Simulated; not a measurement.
# The g tensor of CoO, calculated

Aim: the g tensor that the resonance of CoO should show and the anisotropy of its spins, with the hyperfine coupling at the magnetic ion.

Calculated with an electronic-structure code; DFT, PBE+U, plane-wave PAW, PAW set soft_2, collinear spin, scalar-relativistic.

In doubt: where a d or f shell is part filled, a hybrid can land on a higher state (in some of the runs), so the values of those runs are not to be relied on.

## (1) The starting structure

The structure is trigonal, space group R3m (No. 160). The conventional cell has a = 3.204 Å, b = 3.204 Å, c = 7.699 Å, α = 90.00°, β = 90.00°, γ = 120.00°. Nearest to Co lie 4 O at 1.91 to 1.96 Å. Nearest to O lie 4 Co at 1.91 to 1.96 Å. Farther neighbours and most contacts between anions are not listed.

The structure is a relaxed one from the Materials Project, so its cell can be off by a few per cent.

The primitive cell that is run holds one Co ion, whose images are parallel to it.

## (2) Ground state and spin-orbit pass

One collinear run gives the spin density, also at the nuclei; a second pass then couples the two spin channels by spin-orbit coupling for several directions of the moment, which gives orbital moments and direction energies. U = 4 eV on Co is meant to offset the tendency of semilocal functionals to spread the spin.

input.yaml

```yaml
crystal:
  lattice:
    - [1.6022198417, 0.9250420569, 2.5664708903]
    - [-1.6022198417, 0.9250420569, 2.5664708903]
    - [0.0, -1.8500841138, 2.5664708903]
  atoms:
    - { symbol: Co, position: [0.99897832, 0.99897832, 0.99897832], spin: 3.0 }
    - { symbol: O, position: [0.75102103, 0.75102103, 0.75102103] }
magnetization:
  spin_polarized: true
kpoints:
  mp_grid: { grid: [7, 7, 7] }
scf:
  lower_state_search: "off"
  occupations: { method: fermi_dirac, width: 0.01 }
hamiltonian:
  xc: pbe
  hubbard: [{ species: Co, l: d, u_eff: 4 }]
output:
  efg:
    contact_densities: true
    quadrupole_moments_barn: { Co: 0.42, O: -0.02558 }
  forces: true
  eigenstates:
    nscf_kmesh: { grid: [7, 7, 7] }
    top_band: c17
    magnetocrystalline_anisotropy:
      directions:
# [... lines on directions and stored grids left out ...]
```

Run with:

```console
> dft run input.yaml --threads 2 --pin off --max-ram 5120MiB --backend cpu --events-out ev --progress --plain --runs-dir out
```

Numbers of over 12 decimals in the logs are rounded to 6 here.

The program printed:

```text
[...]
Engine: dft, aarch64-unknown-linux-gnu
Pseudopotentials: kind: paw
Pseudopotential: Co, paw, valence charge 17, recommended cutoff 420 eV (normal), Co.paw
Pseudopotential: O, paw, valence charge 6, recommended cutoff 420 eV (normal), O.paw
Functional definition: PBE
  parameter kappa = 0.804
  parameter beta = 0.066725
  exchange = pbe_x(kappa = kappa, mu = beta*pi^2/3)
  correlation = pbe_c(beta = beta)
Crystal: 2 atoms, lattice volume = 22.823 Å³
Basis set: ecut = 420 eV, 447 PW (Γ), exchange–correlation on 48×48×48 points (8 copies of the dense FFT grid, shifted against one another)
Bands: 17, of which v1, the nominal top of the filled ones, is band 12 counted from 1 (11 counted from 0)
Symmetry: 6 space group operations
Space group: R3m (ITA 160), of the structure as read, at distance tolerance 2.8e-5 Å
Magnetic group: BNS 160.65 (UNI 1295), of the structure as read, at distance tolerance 2.8e-5 Å
k-points: 44 of 343 (time reversal used)
Non-local potential: Co, projectors of the file, l = 0: 3, l = 1: 2, l = 2: 3, l = 3: 1
Non-local potential: O, projectors of the file, l = 0: 2, l = 1: 2, l = 2: 1
PAW form: soft (Blöchl's): semilocal exchange-correlation on the pseudo side does not see the compensation charge
PAW one-centre angular grid: Co, 590 points (default); XC on 64 Gauss nodes
PAW one-centre angular grid: O, 110 points (default); XC on 64 Gauss nodes
Initial density: superposition of atomic densities (chi_scale 0.1, normalization cell, long waves kept (reshape's long-wave potential 0.00 eV rms))
Starting moments: Σ|m| = 3 μB on 1 of 2 sites
Initial wavefunctions: pseudopotential atomic-orbital guess
Functional: x = pbe(κ = 0.804, μ = 0.219515), c = pbe(β = 0.066725)
SCF iter   1: F=—  HF=-5691.369582 eV  |F-HF|=—  |Δ(HF+E_count)|=         —  Δρ=2.48e-1 (↑6.46e-2 ↓2.48e-1)  dr2=1.67e1  dr2_m=1.98e0  M=2.153 μB ∫|m|=2.153 μB  β_m=0.30  ethr=3.10e-3  ⟨swp⟩=5.0  Hψ=6811  notcnv=0
preconditioner: auto → none  [metal: Δε(μ)=0.034 eV  Ē_g=14.425 eV  σ=0.010 eV  W_gap=0.48  n_scr=8 (ndim 8)  ℏωp=30.1 eV  f_vac=0.000  D(μ)=2.20/eV (n_scr^D=26)  sad-step TF]
SCF iter   2: F=—  HF=-5690.032580 eV  |F-HF|=—  |Δ(HF+E_count)|=    1.34e0  Δρ=5.00e-2 (↑5.00e-2 ↓4.40e-2)  dr2=7.86e-1  dr2_m=1.26e-1  M=3.000 μB ∫|m|=3.003 μB  β_m=0.30  ethr=3.10e-3  ⟨swp⟩=3.0  Hψ=3955  notcnv=0  defer=111
Mixer restart at iter 2: flushing history
spin-set hold released at iteration 2 (the charge has settled, or the pull on large starting moments outlasts its swing): the magnetisation degrees of freedom join the quasi-Newton model from the next iteration; the mixer history was flushed
SCF iter   3: F=—  HF=-5690.150344 eV  |F-HF|=—  |Δ(HF+E_count)|=   1.18e-1  Δρ=4.64e-2 (↑2.03e-2 ↓4.64e-2)  dr2=2.85e-1  dr2_m=1.44e-1  M=2.998 μB ∫|m|=2.999 μB  β_m=0.47  ethr=3.10e-3  ⟨swp⟩=3.0  Hψ=3224  notcnv=0  defer=96
SCF iter   4: F=—  HF=-5690.656460 eV  |F-HF|=—  |Δ(HF+E_count)|=   5.06e-1  Δρ=3.81e-2 (↑2.24e-2 ↓3.81e-2)  dr2=2.31e-1  dr2_m=6.51e-2  M=3.000 μB ∫|m|=3.002 μB  β_m=0.51  ethr=1.24e-3  ⟨swp⟩=2.2  Hψ=2469  notcnv=0  defer=96
SCF iter   5: F=—  HF=-5691.252864 eV  |F-HF|=—  |Δ(HF+E_count)|=   5.96e-1  Δρ=1.47e-2 (↑2.77e-3 ↓1.47e-2)  dr2=3.53e-2  dr2_m=1.04e-2  M=3.000 μB ∫|m|=3.004 μB  β_m=0.73  ethr=1.00e-3  ⟨swp⟩=2.2  Hψ=2713  notcnv=0  defer=96
SCF iter   6: F=—  HF=-5691.319802 eV  |F-HF|=—  |Δ(HF+E_count)|=   6.69e-2  Δρ=8.72e-3 (↑6.63e-3 ↓8.72e-3)  dr2=2.45e-2  dr2_m=2.05e-3  M=3.000 μB ∫|m|=3.004 μB  β_m=0.63  ethr=1.53e-4  ⟨swp⟩=2.4  Hψ=2937  notcnv=0  defer=102
SCF iter   7: F=—  HF=-5691.311079 eV  |F-HF|=—  |Δ(HF+E_count)|=   8.72e-3  Δρ=4.36e-3 (↑6.00e-4 ↓4.36e-3)  dr2=2.79e-3  dr2_m=1.07e-3  M=3.000 μB ∫|m|=3.004 μB  β_m=0.73  ethr=1.06e-4  ⟨swp⟩=2.8  Hψ=2583  notcnv=0  defer=102
SCF iter   8: F=—  HF=-5691.314612 eV  |F-HF|=—  |Δ(HF+E_count)|=   3.53e-3  Δρ=3.87e-4 (↑3.63e-4 ↓3.87e-4)  dr2=8.00e-6  dr2_m=2.34e-5  M=3.000 μB ∫|m|=3.004 μB  β_m=0.85  ethr=1.21e-5  ⟨swp⟩=2.5  Hψ=2548  notcnv=0  defer=102
SCF iter   9: F=—  HF=-5691.314653 eV  |F-HF|=—  |Δ(HF+E_count)|=   4.12e-5  Δρ=5.28e-5 (↑2.94e-5 ↓5.28e-5)  dr2=2.23e-7  dr2_m=2.45e-7  M=3.000 μB ∫|m|=3.004 μB  β_m=0.91  ethr=3.48e-8  ⟨swp⟩=2.0  Hψ=2563  notcnv=0  defer=102
SCF iter  10: F=—  HF=-5691.314653 eV  |F-HF|=—  |Δ(HF+E_count)|=   7.53e-8  Δρ=2.09e-5 (↑1.12e-5 ↓2.09e-5)  dr2=1.99e-8  dr2_m=3.85e-8  M=3.000 μB ∫|m|=3.004 μB  β_m=0.96  ethr=4.35e-10  ⟨swp⟩=10.6  Hψ=10100  notcnv=0
iter 11 met the thresholds in force, and the SCF goes on: an eigenvalue changes by 0.09 meV, over its tolerance of 0.06 meV (output.eigenvalues, Limitations)
SCF iter  11: F=-5691.314653 eV  HF=-5691.314653 eV  |F-HF|=8.85e-9  |Δ(HF+E_count)|=   1.76e-7  Δρ=6.98e-6 (↑3.71e-6 ↓6.98e-6)  dr2=7.90e-9  dr2_m=2.18e-9  M=3.000 μB ∫|m|=3.004 μB  β_m=0.85  ethr=8.65e-11  ⟨swp⟩=7.1  Hψ=7405  notcnv=0
SCF iter  12: F=-5691.314653 eV  HF=-5691.314653 eV  |F-HF|=9.96e-10  |Δ(HF+E_count)|=   1.39e-8  Δρ=2.92e-6 (↑6.90e-7 ↓2.92e-6)  dr2=8.69e-10  dr2_m=4.40e-10  M=3.000 μB ∫|m|=3.004 μB  ethr=3.44e-11  ⟨swp⟩=4.8  Hψ=7171  notcnv=0
SCF 1 converged in 12 iterations: F = -5691.314653 eV  dr2 = 8.69e-10
  greatest PAW one-centre occupation: 1.003 electrons in one spin orbital (limit 2), on the Co atom at site 0 (counted from 0), in its partial waves of l = 1
NSCF: frozen V_eff on 44 k-points
Magnetocrystalline anisotropy: 0 of 44 k-points coupled
Magnetocrystalline anisotropy: 44 of 44 k-points coupled
SCF converged after 12 iterations
an eigenvalue changed by more than its tolerance at an iteration that met the thresholds in force, so the SCF went on 1 time: the last check found none over its tolerance
Magnetization: 3.0000 μB (13.0000 up, 10.0000 down)
Absolute magnetization: 3.0021 μB (∫|ρ↑−ρ↓|, with the PAW one-centre terms)
Spin contamination: 0.0038 ħ² per cell (⟨S²⟩ above its minimum at these occupations)
Per-site moments (μB) at R_I (Å): [(2.426866, 0.787514), (0.198791, 0.787514)]
Free energy (F): -5691.314653 eV
Harris-Foulkes:  -5691.314653 eV  (|F-HF|=9.96e-10)
Internal energy: -5691.314653 eV  (E = F + TS)
E sigma→0 (E₀):  -5691.314653 eV
Fermi energy:    11.003102 eV
[...]
--- Forces (eV/Å), atoms counted from 1 ---
  atom   1  Co     0.00000000     0.00000000     0.46186726
  atom   2  O      0.00000000     0.00000000    -0.46185762
  max |Σ_I F_I| component: 9.64e-6 eV/Å
--- PAW observables at the nuclei: V_zz in 10²¹ V/m², potentials from the cell's mean, atoms counted from 1 ---
  atom   1  Co V_zz =    -0.442699   η = 0.0000   by run symmetry: allowed   C_q = -4.4959 MHz
            electrostatic potential = -3385.068466 V   contact ρ = 114679.653266 e/Å³   contact ρ_s (e/Å³): all electrons -1.984885, valence +4.710276
  atom   2  O  V_zz =    -0.139827   η = 0.0000   by run symmetry: allowed   C_q = +0.0865 MHz
            electrostatic potential = -624.980456 V   contact ρ = 2155.899328 e/Å³   contact ρ_s (e/Å³): all electrons +1.631927, valence +1.926061
--- Band table (eV; the first three rows and the last of 88) ---
[...]
Occupation matrices written to <dir>
```

Wall time 25 s (2 threads of Arm Neoverse V2, shared host); peak memory 0.36 GiB.

The cell carries 3.00 μB, S = 3/2 on each ion. Co (atom 1) has 4 O at 1.91 to 1.96 Å round it and 2.43 μB in its sphere.

The spin-orbit pass, by direction of the magnetisation (its table summed over the atoms):

```csv
direction,energy (meV),orbital moment (μB),on atom 1 (μB)
[1 0 0],0.0000,0.1567,0.1567
[0 1 0],0.0000,0.1567,0.1567
[0 0 1],-0.0990,0.1621,0.1621
[1 1 0],0.0000,0.1567,0.1567
[1 0 1],-0.0489,0.1593,0.1593
[0 1 1],-0.0484,0.1593,0.1593
[1 1 1],-0.0329,0.1585,0.1585
```

With g(n) = 2.0023 + L(n)/S, L and S summed over the cell's ions (S = 3/2), fitted to a symmetric tensor and averaged over the point group, the principal values are:

```csv
g,axis x,axis y,axis z
2.1068,0.00,1.00,0.00
2.1068,1.00,0.00,0.00
2.1104,0.00,0.00,1.00
```

The direction energies per ion, fitted to a tensor and divided by S(S − 1/2), give D = -0.532 cm⁻¹ (-16 GHz).

Isotropic hyperfine couplings from the spin density at the nuclei:

| atom | nucleus | atoms with this value | A_iso (MHz) |
| --- | --- | --- | --- |
| 1 | ⁵⁹Co | 1 | -103.6 |
| 2 | ¹⁷O | 1 | -48.8 |

The ion's own value rests on core polarisation and comes out too small in this program at this level.

## (3) Levels and settings side by side

No level is known beforehand to be right for these quantities, so the functional, U, numerical settings and the positions are varied. All functionals run on PAW datasets made for PBE. Left out: PBE and LDA, where the moment isn't a whole number.

Times are on 2 threads of Arm Neoverse V2, shared host.

| run | mesh | time | moment (μB) | g₁ | g₂ | g₃ | D (MHz) | A_iso ⁵⁹Co (MHz) | A_iso ¹⁷O (MHz) |
| --- | --- | --- | --- | --- | --- | --- | --- | --- | --- |
| PBE+U Co 4 eV | 7×7×7 | 25 s | 3.00 | 2.1068 | 2.1068 | 2.1104 | -15961 | -103.6 | -48.8 |
| PBE+U Co 4 eV, relaxed positions | 7×7×7 | 24 s | 3.00 | 2.1069 | 2.1086 | 2.1086 | 13595 | -104.5 | -48.7 |
| PBE+U Co 4 eV, coarser mesh | 5×5×5 | 21 s | 3.00 | 2.1068 | 2.1068 | 2.1103 | -15988 | -106.2 | -47.8 |
| HSE06 | 4×4×4 | 11 s | 3.00 | - | - | - | - | -188.7 | -52.1 |

## (4) What goes wrong with a bad setting

One setting is now spoilt on purpose, to see whether the program objects and how far the results move.

input.yaml: that of step 2 with these lines changed.

```diff
@@ -18,2 +18,3 @@
   hubbard: [{ species: Co, l: d, u_eff: 4 }]
+  pseudopotentials: { kind: nc }
 output:
```

The program printed:

```text
Error: 2 input errors — fix all and re-run
```

The job ended after 0.02 s (2 threads; peak memory 0.032 GiB).

The program refused the input. The fault: these files carry no all-electron waves for contact densities or the pass. The fix: use PAW datasets.

## (5) Outcome

```
spin                : S = 3/2 on Co (as for Co²⁺ high-spin d⁷), 4 O at 1.91 to 1.96 Å
g                   : ⊥ 2.1068, ∥ 2.1104
D                   : -0.532 cm⁻¹ (-16 GHz)
A_iso on Co, atom 1 : -103.6 MHz (⁵⁹Co), unsettled: -188.7 to -103.6 over the runs
A_iso on O, atom 2  : -48.8 MHz (¹⁷O)
```

**Reading.** As a paramagnet of local spins, CoO has S = 3/2 on each ion and g = ⊥ 2.1068, ∥ 2.1104, with D = -0.532 cm⁻¹ (-16 GHz) (PBE+U Co 4 eV); the run puts the contact coupling on Co at -104 MHz. The shift is positive: in a shell more than half full the orbital moment adds to the spin. The run with coarser mesh moves g by less than 0.0001. The hybrid run has a coarser mesh, so its couplings may mix the effects of exchange and sampling. Relaxing the positions moves the mean g by +0.0001 and D from -15961 to 13595 MHz. Orbital moments are counted in the atomic spheres alone, and such calculations usually give late ions like this one too small a g shift. The contact coupling of a d ion comes from core polarisation, which the runs underestimate, at times by more than half, by the functional and perhaps by the program's treatment of the core; the orbital part of the hyperfine coupling isn't included. The parallel pattern is a device, not a claim about the crystal's order. In it the couplings also hold the fields sent by neighbouring ions, which cancel in part in other patterns, so they aren't those of a dilute ion. In a concentrated magnet the direction energies also hold anisotropic exchange, and the dipolar anisotropy, which can be as large as this, is left out, so the crystal's easy axis can differ.

[Logs are printed without paths, hosts, clocks, repeated set-up lines and the standing remarks that a program may print on its own settings, such as how far it seeks lower states.]

[Hosts, paths, dates, database ids (printed as entryN), source tags and the programs' standing remarks are cut or masked in the printed files.]

[A later check with an all-electron program, on Mn²⁺ in one crystal, gave about the same coupling, so for Mn the shortfall against experiment is probably not the program's treatment of the core; other ions were not checked so.]
